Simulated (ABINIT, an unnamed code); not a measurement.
# Cs (Im-3m): phonons and their coupling to the electrons, part 2 of 2

Wanted: the coupling constant λ of Cs (Im-3m) at ambient pressure.

ABINIT 10.8.3; DFT PBE, scalar-relativistic, plane waves, PseudoDojo norm-conserving pseudopotentials.

So far, electron-phonon coupling constant: step 9 (electron-phonon sums) 0.150. Also logarithmic mean frequency weighted by the coupling (K): step 9 27.8. The relaxed cell has a = 6.157 Å (conventional setting).

## 10. Coupling on the Fermi surface (continued)

Couplings of single modes at the solved wavevectors; frequencies and widths converted from Hartree. Mode couplings:

| q (fractions) | mode | frequency (cm⁻¹) | lambda | linewidth (GHz) |
| --- | --- | --- | --- | --- |
| 0.25 0 0 | 1 | 4.9 | 0.4327 | 0.16 |
| 0.25 0 0 | 2 | 15.3 | 0.072 | 0.27 |
| 0.25 0 0 | 3 | 24.1 | 0.1033 | 0.96 |
| 0.5 0 0 | 1 | 6.9 | 0.4019 | 0.3 |
| 0.5 0 0 | 2 | 21.7 | 0.0506 | 0.38 |
| 0.5 0 0 | 3 | 35.1 | 0.0444 | 0.87 |
| 0.25 0.25 0 | 1 | 13.1 | 0.1136 | 0.31 |
| 0.25 0.25 0 | 2 | 24.3 | 0.0217 | 0.2 |
| 0.25 0.25 0 | 3 | 31.9 | 0.0412 | 0.67 |
| 0.25 0.25 0.25 | 1 | 26.1 | 0.0395 | 0.43 |
| 0.25 0.25 0.25 | 2 | 26.1 | 0.0395 | 0.43 |
| 0.25 0.25 0.25 | 3 | 26.1 | 0.0395 | 0.43 |
| -0.25 0.25 0.25 | 1 | 22.2 | 0.0328 | 0.26 |
| -0.25 0.25 0.25 | 2 | 22.2 | 0.0328 | 0.26 |
| -0.25 0.25 0.25 | 3 | 24.2 | 0.0772 | 0.72 |
| 0.5 0.5 0.25 | 1 | 22.4 | 0.0214 | 0.17 |
| 0.5 0.5 0.25 | 2 | 27.6 | 0.0158 | 0.19 |
| 0.5 0.5 0.25 | 3 | 33.7 | 0.0271 | 0.49 |
| 0.5 0.5 0.5 | 1 | 32.6 | 0.0086 | 0.15 |
| 0.5 0.5 0.5 | 2 | 32.6 | 0.0086 | 0.15 |
| 0.5 0.5 0.5 | 3 | 32.6 | 0.0086 | 0.15 |

ω_log is not in the output file: it is worked out here from the mode couplings with the weights of the stars. The run also writes an interpolated α²F; it is smeared by 3 meV, which distorts soft spectra, and is not used here.

λ sums to 0.26 on the q mesh, where the acoustic modes at Γ count as zero, against 0.15 by tetrahedra; the strongest single coupling, 0.43, is that of mode 1 at q = (0.25 0 0).

## 11. Coupling on the Fermi surface

The same sum with Gaussians of 0.27 eV shows how far λ hangs on the way of summing.

Contents of eph.abi:

```
# electron-phonon driver
optdriver 7
eph_task 1
getwfk_filepath "nscfo_WFK"
getddb_filepath "all_DDB"
getdvdb_filepath "all_DVDB"
ddb_ngqpt 4 4 4
eph_intmeth 1
eph_fsmear 0.01
eph_fsewin 0.15
symdynmat 0
dipdip 0
dipquad 0
quadquad 0
ph_ngqpt 12 12 12
ph_nqshift 1
ph_qshift 0.0 0.0 0.0
ph_intmeth 1
ph_smear 3.0 meV
ph_ndivsm 8
ph_nqpath 6
ph_qpath 
    0.0 0.0 0.0
    0.5 -0.5 0.5
    0.0 0.0 0.5
    0.0 0.0 0.0
    0.25 0.25 0.25
    0.5 -0.5 0.5
prtphdos 0

# basis, mesh and filling
ecut 19.0
ngkpt 16 16 16
nshiftk 1
shiftk 0.0 0.0 0.0
istwfk *1
occopt 7
tsmear 0.01
nband 10
nstep 100
diemac 1000000.0
prtebands 0
prtgsr 0

# cell and atoms
acell 3*1.0 Angstrom
rprim 
    -3.078309874 3.078309874 3.078309874
    3.078309874 -3.078309874 3.078309874
    3.078309874 3.078309874 -3.078309874
ntypat 1
znucl 55
natom 1
typat 1
xred 
    0.0 0.0 0.0
pp_dirpath "./pseudo"
pseudos "Cs.upf"
```

The run is started by

```console
OMP_NUM_THREADS=1 mpirun -n 4 abinit eph.abi > eph.log
```

Numbers from this step:

| Quantity | Value |
| --- | --- |
| electron-phonon coupling constant | 0.2059 |
| logarithmic mean frequency weighted by the coupling | 16.6 K |

Couplings of single modes at the solved wavevectors; frequencies and widths converted from Hartree. Mode couplings:

```csv
q (fractions),mode,frequency (cm⁻¹),lambda,linewidth (GHz)
0.25 0 0,1,4.9,0.3389,0.13
0.25 0 0,2,15.3,0.0482,0.18
0.25 0 0,3,24.1,0.0817,0.76
0.5 0 0,1,6.9,0.3064,0.23
0.5 0 0,2,21.7,0.0327,0.25
0.5 0 0,3,35.1,0.0429,0.84
0.25 0.25 0,1,13.1,0.0793,0.22
0.25 0.25 0,2,24.3,0.0246,0.23
0.25 0.25 0,3,31.9,0.0402,0.66
0.25 0.25 0.25,1,26.1,0.036,0.39
0.25 0.25 0.25,2,26.1,0.036,0.39
0.25 0.25 0.25,3,26.1,0.036,0.39
-0.25 0.25 0.25,1,22.2,0.0276,0.22
-0.25 0.25 0.25,2,22.2,0.0276,0.22
-0.25 0.25 0.25,3,24.2,0.0663,0.62
0.5 0.5 0.25,1,22.4,0.0264,0.21
0.5 0.5 0.25,2,27.6,0.0172,0.21
0.5 0.5 0.25,3,33.7,0.0248,0.45
0.5 0.5 0.5,1,32.6,0.0113,0.19
0.5 0.5 0.5,2,32.6,0.0113,0.19
0.5 0.5 0.5,3,32.6,0.0113,0.19
```

ω_log is not in the output file: it is worked out here from the mode couplings with the weights of the stars. The run also writes an interpolated α²F; it is smeared by 3 meV, which distorts soft spectra, and is not used here.

λ sums to 0.21 on the q mesh, where the acoustic modes at Γ count as zero, against 0.15 by tetrahedra; the strongest single coupling, 0.34, is that of mode 1 at q = (0.25 0 0).

## 12. The ways of summing compared

On a dense enough mesh, tetrahedra and narrow Gaussians give the same coupling.

λ by way of summing:

```
Fermi-surface sums  lambda (q mesh)  ω_log (K)
        tetrahedra           0.1501       27.8
 Gaussian 0.005 Ha           0.2563       15.8
  Gaussian 0.01 Ha           0.2059       16.6
```

On the q mesh λ spans 0.15 to 0.26, so the value hangs on the way of summing and is not settled.

## 13. Cross-check with the unnamed code

A second program on the same cell, potentials, cutoff and meshes tests the implementation of the phonon response, not its convergence.

This step: DFT PBE, scalar-relativistic, plane waves, PseudoDojo norm-conserving pseudopotentials (unnamed code).

Contents of input.yaml:

```yaml
crystal:
  lattice:
    - [-3.0783098741, 3.0783098741, 3.0783098741]
    - [3.0783098741, -3.0783098741, 3.0783098741]
    - [3.0783098741, 3.0783098741, -3.0783098741]
  atoms:
    - { symbol: Cs, position: [0.0, 0.0, 0.0] }
kpoints:
  mp_grid: { grid: [8, 8, 8] }
hamiltonian:
  xc: pbe
  pseudopotentials: { kind: nc, accuracy: standard }
scf:
  occupations: { method: gaussian, width: 0.27211 }
output:
  eigenvalues: true
basis:
  ecutwfc: 517.016
phonons:
  method: dfpt
  qmesh: [4, 4, 4]
  temperatures: { t_max: 1000, t_step: 50 }
  qpath:
    path:
      - [[0.0, 0.0, 0.0], [0.5, -0.5, 0.5], [0.0, 0.0, 0.5], [0.0, 0.0, 0.0], [0.25, 0.25, 0.25], [0.5, -0.5, 0.5]]
      - [[0.25, 0.25, 0.25], [0.0, 0.0, 0.5]]
    npoints: 10
  electrical_resistivity: { temperatures: [77, 300], mesh: [16, 16, 16] }
```

The run is started by

```console
dft run input.yaml --threads 4 --pin off --max-ram 8192MiB --backend cpu --events-out ev --progress --plain --runs-dir out
```

Run time: 2 min. Hardware: 4 threads; peak memory 4 GiB.

The run ended with an error: “memory limit exceeded: the `electron-phonon scattering` phase needs 19.77 GiB against the run's memory maximum of 8.00 GiB; largest carriers: states on the mesh 12.40 GiB, interpolated states of the phonon self-energy 6.53 GiB, un”.

## 14. Results

```json
{"space group after relaxation": "Im-3m", "volume per atom": "116.7 Å³", "q mesh": "4×4×4", "lowest mode on the q mesh (acoustic ones at the zone centre apart)": "5.47 cm⁻¹", "zero-point energy per atom": "4.13 meV", "heat capacity at 300 K": "24.9 J/(mol atoms K)", "vibrational entropy at 300 K": "82.9 J/(mol atoms K)", "electron-phonon coupling constant": "0.150", "logarithmic mean frequency weighted by the coupling": "27.8 K", "density of states at the Fermi level": "1.37 states/eV/cell", "imaginary modes on the q mesh": "none"}
```

**Reading.** These meshes don't fix the electron-phonon coupling of Cs (Im-3m): λ on the q mesh runs from 0.15 to 0.26 with the way of summing, weak coupling throughout. Cs (Im-3m) is dynamically stable on the 4×4×4 mesh; its spectrum reaches 35 cm⁻¹. These are harmonic frequencies at zero temperature: anharmonic shifts and linewidths and thermal expansion are left out. Spin-orbit coupling is left out, which can matter for the heavy elements here. In a metal the frequencies hang on the k mesh and the smearing, most of all near Kohn anomalies. The unnamed code warns that the cutoff lies 24 % under the one recommended for these files.

[Host names and launcher messages were left out of these logs when they were recorded.]

[Logs are printed without paths, hosts, clocks, repeated set-up lines and the standing remarks that a program may print on its own settings, such as how far it seeks lower states.]

[Hosts, paths, dates, database ids (printed as entryN), source tags and the programs' standing remarks are cut or masked in the printed files.]
